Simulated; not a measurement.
# Collinear magnetic orders of NiPt

A self-consistent run ends on one state, which hangs on the start. Several orders of NiPt are therefore started and their energies compared.

Calculated with an electronic-structure code; r²SCAN; plane-wave spin-polarised DFT, collinear, default PAW files, self-consistent single point.

## Step 1: Set-up

It takes space group R-3m (No. 166, trigonal). The conventional cell has a = 2.707 Å, b = 2.707 Å, c = 12.689 Å, α = 90.00°, β = 90.00°, γ = 120.00°. Ni has 6 Pt at 2.63 Å and 6 Ni at 2.71 Å nearest. Pt has 6 Ni at 2.63 Å and 6 Pt at 2.71 Å nearest. Farther neighbours are not listed.

## Step 2: Order 1, typed as ferro +

The density is converged from the given moments; the state reached depends on that start.

All moments start parallel, the simplest order.

input.yaml

```yaml
crystal:
  lattice:
    - [1.3535998424, 0.7815012334, 4.2296453483]
    - [-1.3535998424, 0.7815012334, 4.2296453483]
    - [0.0, -1.5630024668, 4.2296453483]
  atoms:
    - { symbol: Ni, position: [0.0, 0.0, 0.0], spin: 1.0 }
    - { symbol: Pt, position: [0.5, 0.5, 0.5] }
magnetization:
  spin_polarized: true
kpoints:
  mp_grid: { grid: [20, 20, 20] }
hamiltonian:
  xc: r2scan
scf:
  occupations: { method: fermi_dirac, width: 0.15 }
  lower_state_search: "off"
checkpoint:
  write: ground.run
  compress: false
  write_wavefunctions: false
  write_every: 100000
```

On the command line:

```bash
$ dft run input.yaml --threads 2 --pin off --max-ram 5120MiB --backend cpu --events-out ev --progress --plain --runs-dir out
```

Numbers of over 12 decimals in the logs are rounded to 6 here.

The program printed:

```text
basis.fft_grid_basis auto: the FFT boxes are laid along the combinations [[1, 0, -1], [0, 1, -1], [0, 0, 1]] of the cell's own vectors, 2.707, 2.707 and 4.509 Å long. The dense box has 20×20×36 points. Along the cell's own vectors, as sized, it would have 36×36×36, 3.24 times as many. Of the 12 symmetry operations that the crystal satisfies within crystal.symmetry.tolerance (time reversal apart; of a slab, those that [...]
Engine: dft, aarch64-unknown-linux-gnu
Pseudopotentials: kind: paw
Pseudopotential: Ni, paw, valence charge 18, recommended cutoff 500 eV (meta_gga), Ni.paw
Pseudopotential: Pt, paw, valence charge 18, recommended cutoff 500 eV (meta_gga), Pt.paw
Functional definition: r2SCAN
  parameter k0 = 0.174
  parameter k1 = 0.065
  parameter a1 = 4.9479
  exchange = r2scan_x(k0 = k0, k1 = k1, a1 = a1)
  correlation = r2scan_c
Crystal: 2 atoms, lattice volume = 26.846 Å³
Basis set: ecut = 500 eV, 675 PW (Γ), FFT grids on a1−a3, a2−a3, a3, exchange–correlation on 80×80×144 points (64 copies of the dense FFT grid, shifted against one another)
Bands: 23, of which v1, the nominal top of the filled ones, is band 18 counted from 1 (17 counted from 0)
Symmetry: 12 space group operations
Space group: R-3m (ITA 166), of the structure as read, at distance tolerance 3.0e-5 Å
Magnetic group: BNS 166.97 (UNI 1327), of the structure as read, at distance tolerance 3.0e-5 Å
k-points: 781 of 8000
Non-local potential: Ni, projectors of the file, l = 0: 3, l = 1: 2, l = 2: 3, l = 3: 1
Non-local potential: Pt, projectors of the file, l = 0: 3, l = 1: 2, l = 2: 2, l = 3: 1
PAW form: soft (Blöchl's): semilocal exchange-correlation on the pseudo side does not see the compensation charge
PAW frozen core: Ni, regenerated for the run's functional (the file was generated under x = pbe(κ = 0.804, μ = 0.219515), c = pbe(β = 0.066725))
PAW frozen core: Pt, regenerated for the run's functional (the file was generated under x = pbe(κ = 0.804, μ = 0.219515), c = pbe(β = 0.066725))
PAW one-centre angular grid: Ni, 590 points (default); XC on 160 Gauss nodes
PAW one-centre angular grid: Pt, 590 points (default); XC on 160 Gauss nodes
Initial density: superposition of atomic densities (chi_scale 0.1, normalization cell)
Starting moments: Σ|m| = 1 μB on 1 of 2 sites
Initial wavefunctions: pseudopotential atomic-orbital guess
Functional: x = r2scan, c = r2scan; τ floored in thin density (d = 2e-4 eV/Å³)
SCF iter   1: F=-18357.208649 eV  HF=-18385.231823 eV  |F-HF|=2.80e1  |Δ(HF+E_count)|=         —  Δρ=2.18e-1 (↑9.55e-2 ↓2.18e-1)  dr2=3.06e1  dr2_τ=1.86e-1  dr2_m=1.25e0  M=0.202 μB ∫|m|=0.251 μB  β_m=0.30  ethr=3.10e-3  ⟨swp⟩=5.0  Hψ=141802  notcnv=0
preconditioner: auto → Kerker (q_TF=auto, 2.865 Å⁻¹)  [metal: Δε(μ)=0.000 eV  Ē_g=11.148 eV  σ=0.150 eV  W_gap=0.00  n_scr=14 (ndim 8)  ℏωp=32.1 eV  f_vac=0.000  D(μ)=2.01/eV (n_scr^D=28)]
spin=Collinear: Kerker preconditioning applied to the charge; magnetization (m = ρ↑ − ρ↓) channel mixes plain (no charge-response kernel on spin).
SCF iter   2: F=-18380.588832 eV  HF=-18382.652102 eV  |F-HF|=2.06e0  |Δ(HF+E_count)|=    2.58e0  Δρ=7.29e-2 (↑4.43e-2 ↓7.29e-2)  dr2=1.69e0  dr2_τ=1.32e-1  dr2_m=5.96e-2  M=0.897 μB ∫|m|=0.932 μB  β_m=1.00  ethr=3.10e-3  ⟨swp⟩=3.3  Hψ=97601  notcnv=0  defer=2  κ⁻¹=1.0e0(r=1)
SCF iter   3: F=-18380.454098 eV  HF=-18382.354242 eV  |F-HF|=1.90e0  |Δ(HF+E_count)|=   2.98e-1  Δρ=5.65e-2 (↑2.13e-2 ↓5.65e-2)  dr2=2.28e0  dr2_τ=1.07e-2  dr2_m=1.32e-1  M=0.674 μB ∫|m|=0.768 μB  β_m=0.30  ethr=3.10e-3  ⟨swp⟩=2.7  Hψ=85462  notcnv=0  κ⁻¹=6.4e-3(r=2)
SCF iter   4: F=-18381.884703 eV  HF=-18382.237100 eV  |F-HF|=3.52e-1  |Δ(HF+E_count)|=   1.17e-1  Δρ=4.17e-2 (↑1.50e-2 ↓4.17e-2)  dr2=5.27e-1  dr2_τ=2.64e-2  dr2_m=6.90e-2  M=0.998 μB ∫|m|=1.083 μB  β_m=1.00  ethr=3.10e-3  ⟨swp⟩=2.2  Hψ=52686  notcnv=0  κ⁻¹=5.1e-4(r=3)
SCF iter   5: F=-18382.177046 eV  HF=-18382.205638 eV  |F-HF|=2.86e-2  |Δ(HF+E_count)|=   3.15e-2  Δρ=1.84e-2 (↑4.91e-3 ↓1.84e-2)  dr2=1.28e-1  dr2_τ=2.92e-3  dr2_m=2.21e-2  M=0.912 μB ∫|m|=1.030 μB  β_m=0.30  ethr=1.46e-3  ⟨swp⟩=2.1  Hψ=60407  notcnv=0  defer=11  κ⁻¹=5.3e-5(r=4)
SCF iter   6: F=-18382.292155 eV  HF=-18382.258720 eV  |F-HF|=3.34e-2  |Δ(HF+E_count)|=   5.31e-2  Δρ=9.26e-3 (↑4.39e-3 ↓9.26e-3)  dr2=3.14e-2  dr2_τ=1.05e-3  dr2_m=7.04e-3  M=1.019 μB ∫|m|=1.141 μB  β_m=1.00  ethr=3.56e-4  ⟨swp⟩=1.8  Hψ=47641  notcnv=0  defer=11  κ⁻¹=5.3e-6(r=5)
SCF iter   7: F=-18382.313159 eV  HF=-18382.268236 eV  |F-HF|=4.49e-2  |Δ(HF+E_count)|=   9.52e-3  Δρ=6.04e-3 (↑2.17e-3 ↓6.04e-3)  dr2=1.05e-2  dr2_τ=1.08e-4  dr2_m=1.32e-3  M=1.037 μB ∫|m|=1.180 μB  β_m=1.00  ethr=8.71e-5  ⟨swp⟩=1.7  Hψ=59548  notcnv=0  defer=11  κ⁻¹=2.3e-6(r=6)
SCF iter   8: F=-18382.319917 eV  HF=-18382.288018 eV  |F-HF|=3.19e-2  |Δ(HF+E_count)|=   1.98e-2  Δρ=5.81e-3 (↑1.55e-3 ↓5.81e-3)  dr2=7.68e-3  dr2_τ=3.21e-5  dr2_m=1.40e-3  M=1.057 μB ∫|m|=1.213 μB  β_m=1.00  ethr=2.92e-5  ⟨swp⟩=1.0  Hψ=43655  notcnv=0  defer=11  κ⁻¹=1.0e-7(r=7)
SCF iter   9: F=-18382.320589 eV  HF=-18382.300877 eV  |F-HF|=1.97e-2  |Δ(HF+E_count)|=   1.29e-2  Δρ=6.71e-3 (↑2.36e-3 ↓6.71e-3)  dr2=1.28e-2  dr2_τ=4.42e-5  dr2_m=1.43e-3  M=1.076 μB ∫|m|=1.242 μB  β_m=1.00  ethr=2.13e-5  ⟨swp⟩=1.0  Hψ=42251  notcnv=0  defer=11  κ⁻¹=9.5e-8(r=8)
SCF iter  10: F=-18382.316518 eV  HF=-18382.309975 eV  |F-HF|=6.54e-3  |Δ(HF+E_count)|=   9.10e-3  Δρ=7.22e-3 (↑3.30e-3 ↓7.22e-3)  dr2=1.98e-2  dr2_τ=7.24e-5  dr2_m=1.40e-3  M=1.094 μB ∫|m|=1.268 μB  β_m=1.00  ethr=2.13e-5  ⟨swp⟩=1.1  Hψ=42407  notcnv=0  defer=11  κ⁻¹=1.4e-7(r=8)
[...]
spin-set hold released at iteration 16 (site moments' squared step at or under half its running peak, from the soft ceiling on): the magnetisation degrees of freedom join the quasi-Newton model from the next iteration; the mixer history was flushed
[...]
SCF iter  19: F=-18382.347140 eV  HF=-18382.345266 eV  |F-HF|=1.87e-3  |Δ(HF+E_count)|=   1.24e-3  Δρ=2.28e-3 (↑1.34e-3 ↓2.28e-3)  dr2=1.34e-3  dr2_τ=7.97e-6  dr2_m=1.14e-4  M=1.122 μB ∫|m|=1.330 μB  β_m=1.20  ethr=4.22e-6  ⟨swp⟩=1.0  Hψ=42718  notcnv=0  defer=8  κ⁻¹=7.6e-4(r=3)
SCF iter  20: F=-18382.350049 eV  HF=-18382.349023 eV  |F-HF|=1.03e-3  |Δ(HF+E_count)|=   3.76e-3  Δρ=1.58e-3 (↑1.05e-3 ↓1.58e-3)  dr2=5.20e-4  dr2_τ=5.17e-6  dr2_m=5.80e-5  M=1.123 μB ∫|m|=1.335 μB  β_m=1.20  ethr=3.71e-6  ⟨swp⟩=2.0  Hψ=59353  notcnv=0  defer=8  κ⁻¹=1.2e-4(r=4)
SCF iter  21: F=-18382.351478 eV  HF=-18382.351238 eV  |F-HF|=2.39e-4  |Δ(HF+E_count)|=   2.22e-3  Δρ=8.38e-4 (↑7.04e-4 ↓8.38e-4)  dr2=1.58e-4  dr2_τ=1.80e-6  dr2_m=8.05e-6  M=1.125 μB ∫|m|=1.340 μB  β_m=1.20  ethr=1.45e-6  ⟨swp⟩=2.0  Hψ=63105  notcnv=0  defer=7  κ⁻¹=8.3e-5(r=5)
SCF iter  22: F=-18382.351762 eV  HF=-18382.351745 eV  |F-HF|=1.76e-5  |Δ(HF+E_count)|=   5.06e-4  Δρ=1.69e-4 (↑1.69e-4 ↓1.63e-4)  dr2=2.15e-5  dr2_τ=2.20e-7  dr2_m=2.10e-7  M=1.127 μB ∫|m|=1.344 μB  β_m=1.20  ethr=4.40e-7  ⟨swp⟩=2.0  Hψ=73078  notcnv=0  defer=7  κ⁻¹=3.0e-5(r=6)
SCF iter  23: F=-18382.351765 eV  HF=-18382.351760 eV  |F-HF|=5.74e-6  |Δ(HF+E_count)|=   1.51e-5  Δρ=1.48e-4 (↑8.95e-5 ↓1.48e-4)  dr2=9.22e-6  dr2_τ=7.26e-8  dr2_m=5.87e-7  M=1.128 μB ∫|m|=1.345 μB  β_m=1.20  ethr=5.98e-8  ⟨swp⟩=2.3  Hψ=55827  notcnv=0  defer=7  κ⁻¹=1.6e-5(r=7)
SCF iter  24: F=-18382.351777 eV  HF=-18382.351774 eV  |F-HF|=3.11e-6  |Δ(HF+E_count)|=   1.44e-5  Δρ=7.84e-5 (↑5.71e-5 ↓7.84e-5)  dr2=1.41e-6  dr2_τ=2.07e-8  dr2_m=7.59e-8  M=1.127 μB ∫|m|=1.344 μB  β_m=1.20  ethr=2.56e-8  ⟨swp⟩=1.6  Hψ=40806  notcnv=0  defer=7  κ⁻¹=6.2e-6(r=8)
SCF iter  25: F=-18382.351779 eV  HF=-18382.351780 eV  |F-HF|=9.72e-7  |Δ(HF+E_count)|=   5.62e-6  Δρ=8.19e-5 (↑3.07e-5 ↓8.19e-5)  dr2=2.30e-6  dr2_τ=1.58e-8  dr2_m=2.63e-7  M=1.127 μB ∫|m|=1.344 μB  β_m=1.20  ethr=3.91e-9  ⟨swp⟩=2.0  Hψ=64565  notcnv=0  defer=7  κ⁻¹=1.3e-5(r=8)
SCF iter  26: F=-18382.351780 eV  HF=-18382.351780 eV  |F-HF|=4.83e-8  |Δ(HF+E_count)|=   3.13e-7  Δρ=2.86e-5 (↑1.18e-5 ↓2.86e-5)  dr2=3.28e-7  dr2_τ=1.33e-9  dr2_m=2.53e-8  M=1.127 μB ∫|m|=1.344 μB  β_m=1.20  ethr=3.91e-9  ⟨swp⟩=2.2  Hψ=47289  notcnv=0  defer=7  κ⁻¹=1.2e-4(r=8)
SCF iter  27: F=-18382.351780 eV  HF=-18382.351780 eV  |F-HF|=1.15e-7  |Δ(HF+E_count)|=   5.52e-8  Δρ=1.53e-5 (↑7.64e-6 ↓1.53e-5)  dr2=9.31e-8  dr2_τ=4.53e-10  dr2_m=7.88e-9  M=1.127 μB ∫|m|=1.344 μB  β_m=1.20  ethr=2.78e-10  ⟨swp⟩=1.9  Hψ=89905  notcnv=0  κ⁻¹=1.0e-5(r=8)
SCF iter  28: F=-18382.351780 eV  HF=-18382.351780 eV  |F-HF|=2.74e-8  |Δ(HF+E_count)|=   1.17e-7  Δρ=8.59e-6 (↑3.76e-6 ↓8.59e-6)  dr2=2.25e-8  dr2_τ=1.86e-10  dr2_m=4.65e-9  M=1.127 μB ∫|m|=1.344 μB  ethr=2.59e-10  ⟨swp⟩=3.0  Hψ=85725  notcnv=0
SCF 1 converged in 28 iterations: F = -18382.351780 eV  dr2 = 2.25e-8
  greatest PAW one-centre occupation: 1.002 electrons in one spin orbital (limit 2), on the Ni atom at site 0 (counted from 0), in its partial waves of l = 1
this state was not tested for a lower state beside it, because the mixer in use, unlike msr1, does not test its closes by its own steps (another_mixer; see scf.mixing.algorithm and scf.lower_state_search)
SCF converged after 28 iterations
Magnetization: 1.1266 μB (18.5633 up, 17.4367 down)
Absolute magnetization: 1.3449 μB (∫|ρ↑−ρ↓|, with the PAW one-centre terms)
Spin contamination: 0.0689 ħ² per cell (⟨S²⟩ above its minimum at these occupations)
Per-site moments (μB) at R_I (Å): [(0.987795, 1.084761), (0.228387, 1.084761)]
Free energy (F): -18382.351780 eV
Harris-Foulkes:  -18382.351780 eV  (|F-HF|=2.74e-8)
Internal energy: -18382.236121 eV  (E = F + TS)
E sigma→0 (E₀):  -18382.293950 eV
Entropy (-TS):   -0.115660 eV (-57.830 meV/atom)
Fermi energy:    20.359548 eV
--- Per-component energies (eV) ---
  E_band       = -469.790084
  E_kinetic    = 918.922331
  E_local      = -5096.998209  (includes V_loc(G=0)·N_el)
  E_nonlocal   = 845.725588
  E_hartree    = 2074.809176
  E_xc         = -328.518125
  E_vxc        = -453.709290  (∫ρ·V_xc dr)
  E_paw        = -11127.024037  (= ΣΔE_a)
  E_vpaw       = -863.394633  (= ΣTr[D̂ρ^β])
  E_aug_tail   = 0.000387  (compensation charges beyond the density's cutoff)
  E_vtau       = 30.053393  (kinetic-family band-sum trace: ∫τ·v_τ [+ j·A + Jᵃ·Aᵃ] dr)
  E_ewald      = -5668.621671
  E_core_change = -0.531563  (= ΣΔE_core)
  E_smearing   = -0.115660  (= −TS)
  E_closure    = 0.000000  (closes the sum)
  Σ components = -18382.351780   (vs F -18382.351780, Δ=0.00e0)
```

Wall time 2.1 min (2 threads of Arm Neoverse V1, shared host); peak memory 1.1 GiB.

In the SCF lines HF is the Harris–Foulkes energy and dr2 the Hartree energy of the density residual, in eV; the loop may stop once dr2 is under the threshold and the program's other checks hold. Hψ counts applications of the Hamiltonian.

Site moment by atom:

```tsv
atom	site moment (μB)
Ni1	0.988
Pt2	0.228
```

The run ends ferromagnetic, with moments up to 0.988 μB.

(Continued in part 2 of 2.)

[Logs and program files are shortened in this print: banners, set-up blocks, solver, clock and traceback lines can be left out without a mark of their own.]

[Logs are printed without paths, hosts, clocks, repeated set-up lines and the standing remarks that a program may print on its own settings, such as how far it seeks lower states.]

[Hosts, paths, dates, database ids (printed as entryN), source tags and the programs' standing remarks are cut or masked in the printed files.]

[Where a cell is said to come from a database of computed structures, the database is the Materials Project.]
